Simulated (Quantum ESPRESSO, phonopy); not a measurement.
# KCl: gap against volume, fitted and tested on a withheld row

System: KCl, 1 K and 1 Cl in the cell, space group Fm-3m. From the study “KCl (Fm-3m): a volume series of phonon spectra”.

Method: DFT PBE, scalar-relativistic, plane waves, GBRV ultrasoft pseudopotentials (Quantum ESPRESSO 7.5). Settings shared by all rows: cutoff 40 Ry. The printed pressures lie 0.63 GPa below −dE/dV of the same runs on average, in a series that spans 1.4 GPa: energy and stress disagree, as they do when the basis is incomplete, so the pressures are not converged, and volume, bulk modulus and expansion from the fit are rough. The supercell is 7.4 Å across at its narrowest and was not tested against a larger one: only its own wavevectors are exact, and acoustic branches between them, with the entropy at low temperature, can be off.

The table, with one value held back:

```tsv
volume (Å³/atom)	gap (eV)
30.356	5.279
30.826	5.225
31.295	?
31.765	5.122
32.234	5.072
32.86	5.009
```

**Question.** What gap should the row at volume = 31.295 Å³/atom hold? Fit a suitable law to the other rows.

**Law.** While the same band edges bound the gap, it moves smoothly with the deformation; a parabola in u = ln(V/31.765) holds the slope and its change. In symbols, E_g = c0 + c1 u + c2 u², with gap in eV.

**Fit.** Least squares on 5 rows gives c0 = 5.12171, c1 = -3.38886 and c2 = 1.74145.

```tsv
volume (Å³/atom)	u	computed	fit	computed − fit
30.356	-0.045371	5.279	5.2791	-0.0001
30.826	-0.030007	5.225	5.2250	0.0000
31.765	0	5.122	5.1217	0.0003
32.234	0.014657	5.072	5.0724	-0.0004
32.86	0.033891	5.009	5.0089	0.0001
```

The slope at u = 0 is -3.39 eV per unit of ln V, the volume deformation potential of the gap.

**Prediction.** At volume = 31.295 Å³/atom, u = -0.014907, so the law predicts 5.1726 eV. The computed value is 5.172 eV, within one unit of its last digit of the prediction. The row lies between fitted rows, so this is an interpolation. The miss is of the size of the rounding of the printed values.

Wall times in the study that this comes from, which may hold more runs than are used here (PBE, KCl, cutoff 40 Ry), on shared hosts:

| program | run | atoms | k-mesh | supercell | hardware | runs | wall time |
| --- | --- | --- | --- | --- | --- | --- | --- |
| Quantum ESPRESSO's pw.x | SCF | 2 | 6×6×6 | – | 8 MPI ranks of AMD EPYC 7R43 (Zen 3) | 7 | 5.7 to 7.4 s each |
| Quantum ESPRESSO's pw.x | cell relaxation | 2 | 6×6×6 | – | 8 MPI ranks of AMD EPYC 7R43 (Zen 3) | 1 | 23 s |
| Quantum ESPRESSO's ph.x | phonons by linear response | 2 | 6×6×6 | – | 8 MPI ranks of AMD EPYC 7R43 (Zen 3) | 6 | 49 to 70 s each |
| Quantum ESPRESSO's pw.x | SCF | 16 in the unit cell | 3×3×3 | 2×2×2 | 4 MPI ranks of AMD EPYC 7R43 (Zen 3) | 7 | 2.9 to 4.3 min each |

Each time is that of one step. Some steps read the files of earlier runs, which need not all be listed here.

[Logs are printed without paths, hosts, clocks, repeated set-up lines and the standing remarks that a program may print on its own settings, such as how far it seeks lower states.]

[Hosts, paths, dates, database ids (printed as entryN), source tags and the programs' standing remarks are cut or masked in the printed files.]

[A step with changed settings may run another functional than the one named; its input shows which.]
